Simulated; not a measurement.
**SbP (model structure): second-harmonic generation and kin**

How strongly does SbP (model structure) double the frequency of light? The cell was made here by substitution or stacking, whether or not such a phase is known.

Method: DFT, PBE, plane-wave PAW, default files, scalar-relativistic, independent-particle optical response without local fields.

## 1. The structure

The cell holds 2 atoms: 1 Sb and 1 P. Cell: a = 3.895 Å, b = 3.895 Å, c = 26.468 Å, α = 90.0°, β = 90.0°, γ = 60.0°. All As replaced by P in a single layer of SbAs. Vacuum lies along c. The height across the vacuum is the one that the program set for its solve, not the one typed.

## 2. Relaxation

Spectra hang on bond lengths, so the cell is first brought to its minimum.

This step: DFT, PBE, plane-wave PAW, default files, scalar-relativistic, relaxation.

Input file input.yaml:

```yaml
crystal:
  lattice:
    - [3.89524752, 0.0, 0.0]
    - [1.94762376, 3.37338332, 0.0]
    - [0.0, 0.0, 17.39222307]
  atoms:
    - { symbol: Sb, position: [0.66666667, 0.66666667, 0.53834886] }
    - { symbol: P, position: [0.0, 0.0, 0.46165114] }
  periodic: [true, true, false]
kpoints:
  mp_grid: { grid: [8, 8, 1] }
scf:
  occupations: { method: fermi_dirac, width: 0.05 }
hamiltonian:
  xc: pbe
  pseudopotentials: { kind: paw }
output:
  forces: true
  stress: true
relax:
  f_tol: 0.02
  max_steps: 50
  cell: {}
```

On the command line:

```console
> dft run input.yaml --threads 4 --pin off --max-ram 8192MiB --backend cpu --events-out ev --progress --plain --runs-dir out
```

Numbers of over 12 decimals in the logs are rounded to 6 here.

What it wrote:

```text
[...]
P = ½ c Tr σ = -0.0315 N/m
--- Relaxed structure (5 steps of the walk, 4 accepted, 1 SCFs on fresh bases) ---
  F+E_penalty+E_count = -7239.89172088 eV   max|allowed force component| = 1.498e-2 eV/Å   (the final SCF, on the basis selected at the relaxed cell)
  cell:  # Å, volume = 320.0090 Å³
    - [3.736424, 0, 0]
    - [1.868212, 3.235838, 0]
    - [0, 0, 26.467888]
  atoms:
    - { symbol: Sb, position: [0.666667, 0.666667, 0.355631] }
    - { symbol: P, position: [1.4476965067672833e-18, 0, 0.301476] }
[key lines of the parts left out:]
SCF converged after 7 iterations
Free energy (F): -7239.891721 eV
Fermi energy:    -4.726610 eV
```

The job ended after 3.9 s (4 threads of AMD EPYC 9R45, shared host; peak memory 0.57 GiB).

With the open boundary the program solves in a cell lengthened to 26.5 Å along the normal; volumes below are of that cell.

Relaxation path:

```
step  energy less that of the first step (eV)  largest force component (eV/Å)  volume (Å³)
   1                                   0.0000                          0.4996       347.79
   2                                   0.0312                          1.5063       323.87
   3                                  -0.0580                          0.1059       336.02
   4                                  -0.0778                          0.1082       327.31
   5                                  -0.0842                          0.0153       320.01
  6*                                  -0.0835                          0.0150       320.01
```

Relaxation steps marked * repeat the geometry before them on a plane-wave basis chosen anew for their cell, so energy and pressure can jump there. Relaxation step 2 was tried and not accepted.

The run keeps the 6 symmetry operations that it works with, so distortions that break them were not tested.

| cell as run | before | after | change |
| --- | --- | --- | --- |
| a (Å) | 3.895 | 3.736 | -4.1 % |
| b (Å) | 3.895 | 3.736 | -4.1 % |

The atoms that moved most (Å, along periodic axes as changes of fractional coordinates times the final cell, across vacuum about the mean position):

| atom | dx | dy | dz | length |
| --- | --- | --- | --- | --- |
| Sb1 | 0.000 | 0.000 | 0.050 | 0.050 |
| P2 | 0.000 | 0.000 | -0.050 | 0.050 |

Final coordinates:

```cif
data_structure
_symmetry_space_group_name_H-M 'P 1'
_symmetry_Int_Tables_number 1
_cell_length_a 3.7364
_cell_length_b 3.7364
_cell_length_c 26.4679
_cell_angle_alpha 90.000
_cell_angle_beta 90.000
_cell_angle_gamma 60.000
_cell_volume 320.01
loop_
_atom_site_label
_atom_site_type_symbol
_atom_site_fract_x
_atom_site_fract_y
_atom_site_fract_z
_atom_site_occupancy
Sb1 Sb 0.66667 0.66667 0.35563 1
P2 P 0.00000 0.00000 0.30148 1
```

The relaxation ends with a largest force component of 0.015 eV/Å.

## 3. Ground state and bands

First the ground state: is it a metal or has it a gap?

This step: DFT, PBE, plane-wave PAW, default files, scalar-relativistic, ground state.

Input file input.yaml:

```yaml
crystal:
  lattice:
    - [3.736423829, 0.0, 0.0]
    - [1.8682119145, 3.2358379552, 0.0]
    - [0.0, 0.0, 26.4678877104]
  atoms:
    - { symbol: Sb, position: [0.6666666667, 0.6666666667, 0.3556309738] }
    - { symbol: P, position: [0.0, 0.0, 0.3014756023] }
  periodic: [true, true, false]
kpoints:
  mp_grid: { grid: [8, 8, 1] }
  band_path:
    path:
      - [0.0, 0.0, 0.0]
      - [0.0, -0.5, 0.0]
      - [0.33333333, -0.33333333, 0.0]
      - [0.0, 0.0, 0.0]
    npoints: 20
scf:
  occupations: { method: fermi_dirac, width: 0.05 }
  n_extra_bands: 6
hamiltonian:
  xc: pbe
  pseudopotentials: { kind: paw }
output:
  forces: true
  stress: true
  populations: true
  write_bands: true
```

What it wrote:

```text
[...]
Crystal: 2 atoms, lattice volume = 320.009 Å³
Basis set: ecut = 420 eV, 6281 PW (Γ), exchange–correlation on 50×50×360 points (8 copies of the dense FFT grid, shifted against one another)
Bands: 16, of which v1, the nominal top of the filled ones, is band 10 counted from 1 (9 counted from 0)
[...]
k-points: 10 of 64 (time reversal used)
[...]
SCF 1 converged in 7 iterations: F = -7239.891721 eV  dr2 = 3.48e-8
[...]
SCF converged after 7 iterations
Free energy (F): -7239.891721 eV
[...]
Fermi energy:    -4.726574 eV
[...]
```

It took 1.9 s on 4 threads; peak memory 0.62 GiB; 7.1 s of CPU time.

Numbers from this step:

| Property | Result |
| --- | --- |
| free energy | -7239.8917 eV |
| Fermi energy | -4.727 eV |
| gap by band count | 1.781 eV |
| electrons | 20 |
| symmetry operations | 6 |
| gap on the path | 1.745 eV |
| least direct gap on the path | 2.044 eV |

There is a gap, 1.75 eV on the path. The cell is left with forces up to 0.02 eV/Å after its relaxation.

## 4. Spectrum

The spectrum is a sum over vertical transitions between filled and empty bands at the fixed density, so many empty bands are needed.

This step: DFT, PBE, plane-wave PAW, default files, scalar-relativistic, independent-particle optical response without local fields.

input.yaml, the sections that differ from step 3:

```yaml
kpoints:
  mp_grid: { grid: [8, 8, 1] }
scf:
  occupations: { method: fixed }
output:
  optics:
    e_range: [0, 10]
    de: 0.05
    sigma: 0.1
    nscf_kmesh: { grid: [15, 15, 1] }
    bands: { spectra_wanted_up_to: 10 }
# crystal, hamiltonian: as in step 3
```

What it wrote:

```text
[...]
Crystal: 2 atoms, lattice volume = 320.009 Å³
Basis set: ecut = 420 eV, 6281 PW (Γ)
Bands: 14, of which v1, the nominal top of the filled ones, is band 10 counted from 1 (9 counted from 0)
Symmetry: 6 space group operations
[...]
k-points: 10 of 64 (time reversal used)
[...]
SCF iter   1: F=—  HF=-7239.892734 eV  |F-HF|=—  |Δ(HF+E_count)|=         —  Δρ=1.36e-3  dr2=3.07e-2  ethr=1.77e-3  ⟨swp⟩=8.1  Hψ=933  notcnv=0  defer=18
[...]
SCF iter  11: F=-7239.891708 eV  HF=-7239.891708 eV  |F-HF|=2.09e-11  |Δ(HF+E_count)|=  6.91e-11  Δρ=1.58e-8  dr2=4.38e-12  ethr=1.00e-12  ⟨swp⟩=15.6  Hψ=996  notcnv=0
SCF 1 converged in 11 iterations: F = -7239.891708 eV  dr2 = 4.38e-12
[...]
NSCF: frozen V_eff on 27 k-points
[...]
output.optics: what the bands over the 36 summed would add to eps1, eps2 and the energy-loss function is held between a lower and an upper bound (8 Lanczos steps). eps1, eps2 and their loss function (loss_summed_bands) are given on every row as the summed bands alone make them. Along an axis, on a row where the two bounds hold the loss function to about 1 % of the greater of itself and 0.5 % of |1/eps|, its cell (loss_completed) is given, with the completed eps1 and eps2 that it is formed of (a cell that is left empty reads nan in the table and null in the record). The two bounds hold it so along every axis on all 201 rows up to 10.000 eV. [rest of the remark cut]
SCF converged after 11 iterations
Free energy (F): -7239.891708 eV
[...]
Internal energy: -7239.891708 eV  (E = F + TS)
E sigma→0 (E₀):  -7239.891708 eV
Fermi energy:    -5.596655 eV
[...]
--- Band table (eV; the first three rows and the last of 10) ---
  k-point 0: bands = [... 6 lower, -11.7086, -5.9067, -5.5967, -5.5967, -3.2785, -1.9189, -1.9189, -0.8579]
  k-point 1: bands = [... 6 lower, -11.6622, -6.9155, -5.9522, -5.8207, -2.8551, -1.8180 (-1.8180°), -1.5613, -0.5893]
  k-point 2: bands = [... 6 lower, -11.7883, -8.4529, -6.5954, -5.7597, -3.6583, -1.3569 (-1.3568°), -1.1220, -0.0249]
  k-point 9: bands = [... 6 lower, -13.7308, -9.3889, -7.5628, -6.8625, -3.4435, -1.5782, -0.8584, 1.5497]
  ° read free of the cell's end (the report's vacuum.weakly_bound_levels)
```

It took 8.5 s on 4 threads; peak memory 1.1 GiB.

The column dr2 measures how far the density is from self-consistency, as an energy; F and HF (Harris–Foulkes) agree once it is small.

Read-outs, printed or worked out from the files:

```
static polarisability along x                         : 4.906 Å
onset (0.5 % absorbance, or the direct gap if higher) : 2.056 eV
strongest absorbance peak                             : 3.250 eV
peak absorbance                                       : 24.42 %
least direct gap on the mesh                          : 2.056 eV
bands summed                                          : 36
spectra valid up to                                   : 14.10 eV
program's estimate of the k-sum error in Im epsilon   : 0.06 %
electrons in the f-sum                                : 10.36
```

The absorbance of the free sheet, E ∥ x or y has structure finer than the step of the table below, so its rows give means over 0.25 eV, whole bins alone (the curve runs from 0 to 10 eV). Peaks (eV: height): 3.250: 24.4, 4.300: 16.8, 5.250: 13.6.

Table of absorbance of the free sheet, E ∥ x or y by photon energy; means over each step:

```
photon energy (eV)  absorbance of the free sheet, E ∥ x or y (%)
              1.50                                             0
              1.75                                       0.00654
              2.00                                          1.42
              2.25                                          4.63
              2.50                                          6.63
              2.75                                          8.28
              3.00                                          20.0
              3.25                                          23.9
              3.50                                          18.8
              3.75                                          17.3
              4.00                                          14.0
              4.25                                          15.1
              4.50                                          13.0
              4.75                                          10.8
              5.00                                          11.9
              5.25                                          13.0
              5.50                                          9.57
              5.75                                          6.55
              6.00                                          5.21
              6.25                                          4.09
              6.50                                          3.95
              6.75                                          4.07
              7.00                                          4.44
              7.25                                          5.86
              7.50                                          4.24
              7.75                                          4.29
              8.00                                          3.26
              8.25                                          3.36
              8.50                                          2.86
              8.75                                          2.73
              9.00                                          2.90
              9.25                                          4.20
              9.50                                          3.88
              9.75                                          3.18
```

## 5. Second-order susceptibility

The static χ(2) follows from first-order wave functions by the 2n+1 theorem, local fields included.

This step: DFT, PBE, plane-wave PAW, default files, scalar-relativistic, static second-order response by perturbation theory.

input.yaml, the sections that differ from step 4:

```yaml
dielectric:
  raman: true
# crystal, kpoints, scf, hamiltonian: as in step 4
# output: removed
```

What it wrote:

```text
[...]
Crystal: 2 atoms, lattice volume = 320.009 Å³
Basis set: ecut = 420 eV, 6281 PW (Γ), exchange–correlation on 50×50×360 points (8 copies of the dense FFT grid, shifted against one another)
Bands: 14, of which v1, the nominal top of the filled ones, is band 10 counted from 1 (9 counted from 0)
[...]
k-points: 21 of 64 (irreducible under 2 space group operations, time reversal used)
[...]
SCF 1 converged in 10 iterations: F = -7239.891721 eV  dr2 = 8.78e-12
[...]
DFPT response loops at Γ: preconditioner auto → none (the input reference at scf.mixing.eps_inf says where Resta's filter doesn't serve); β = 0.50; Broyden in place of MSR1
[...]
Bands: 11, of which v1, the nominal top of the filled ones, is band 10 counted from 1 (9 counted from 0)
k-points: 105
[...]
SCF 1 converged in 6 iterations: F = -7239.893545 eV  dr2 = 7.08e-11
[...]
SCF converged after 10 iterations
Free energy (F): -7239.891721 eV
[...]
Fermi energy:    -5.596702 eV
[...]
ε∞ (high-frequency dielectric tensor):
[...]
α∞ (the layer's polarisability for a field applied outside it; Å, Gaussian; ε∞ is over the cell's 26.468 Å):
[...]
solved inside a basis spanned on kpoints, on 14×14×2 k-points transformed towards the longest dipole: ε∞ is read to err by 1.1e-2, Z* by 1.6e-2 e (field_mesh: kpoints solves on kpoints); Z* is corrected for what the basis lacks
[...]
```

The job ended after 89 s (4 threads; peak memory 2 GiB; 5.6 min of CPU time).

Read-outs, printed or worked out from the files:

```
largest chi(2) component at low energy : 70.60 nm pm/V
```

Static second-order susceptibility; symmetry ties some of these components together, cell value times cell height. Chi2, by row:

```csv
component,χ(2) (nm·pm/V)
xxy,70.6
xxz,-3.62
yyy,-70.6
yyz,-3.62
zzz,-0.44
```

## 6. What came out

| Property | Result |
| --- | --- |
| gap on the path | 1.75 eV |
| least direct gap on the path | 2.04 eV |
| static polarisability along x | 4.91 Å |
| onset (0.5 % absorbance, or the direct gap if higher) | 2.06 eV |
| strongest absorbance peak | 3.25 eV |
| peak absorbance | 24.4 % |
| largest chi(2) component at low energy (second-order susceptibility) | 70.6 nm pm/V |

In words: The largest component at low energy is 70.6 nm pm/V. In the base spectrum excitons and phonon-assisted transitions are missing, and so are local fields; PBE gaps are as a rule too small, which pulls the onset down and the polarisability up. In the base run ε includes the program's bounded estimate of what the bands above those summed add. Spin-orbit coupling is left out although heavy atoms are present. In the base run the cell is 26.5 Å high, and the in-plane polarisability is (ε − 1) times that height over 4π; a run in another cell uses its own height.

[Logs are printed without paths, hosts, clocks, repeated set-up lines and the standing remarks that a program may print on its own settings, such as how far it seeks lower states.]

[Hosts, paths, dates, database ids (printed as entryN), source tags and the programs' standing remarks are cut or masked in the printed files.]
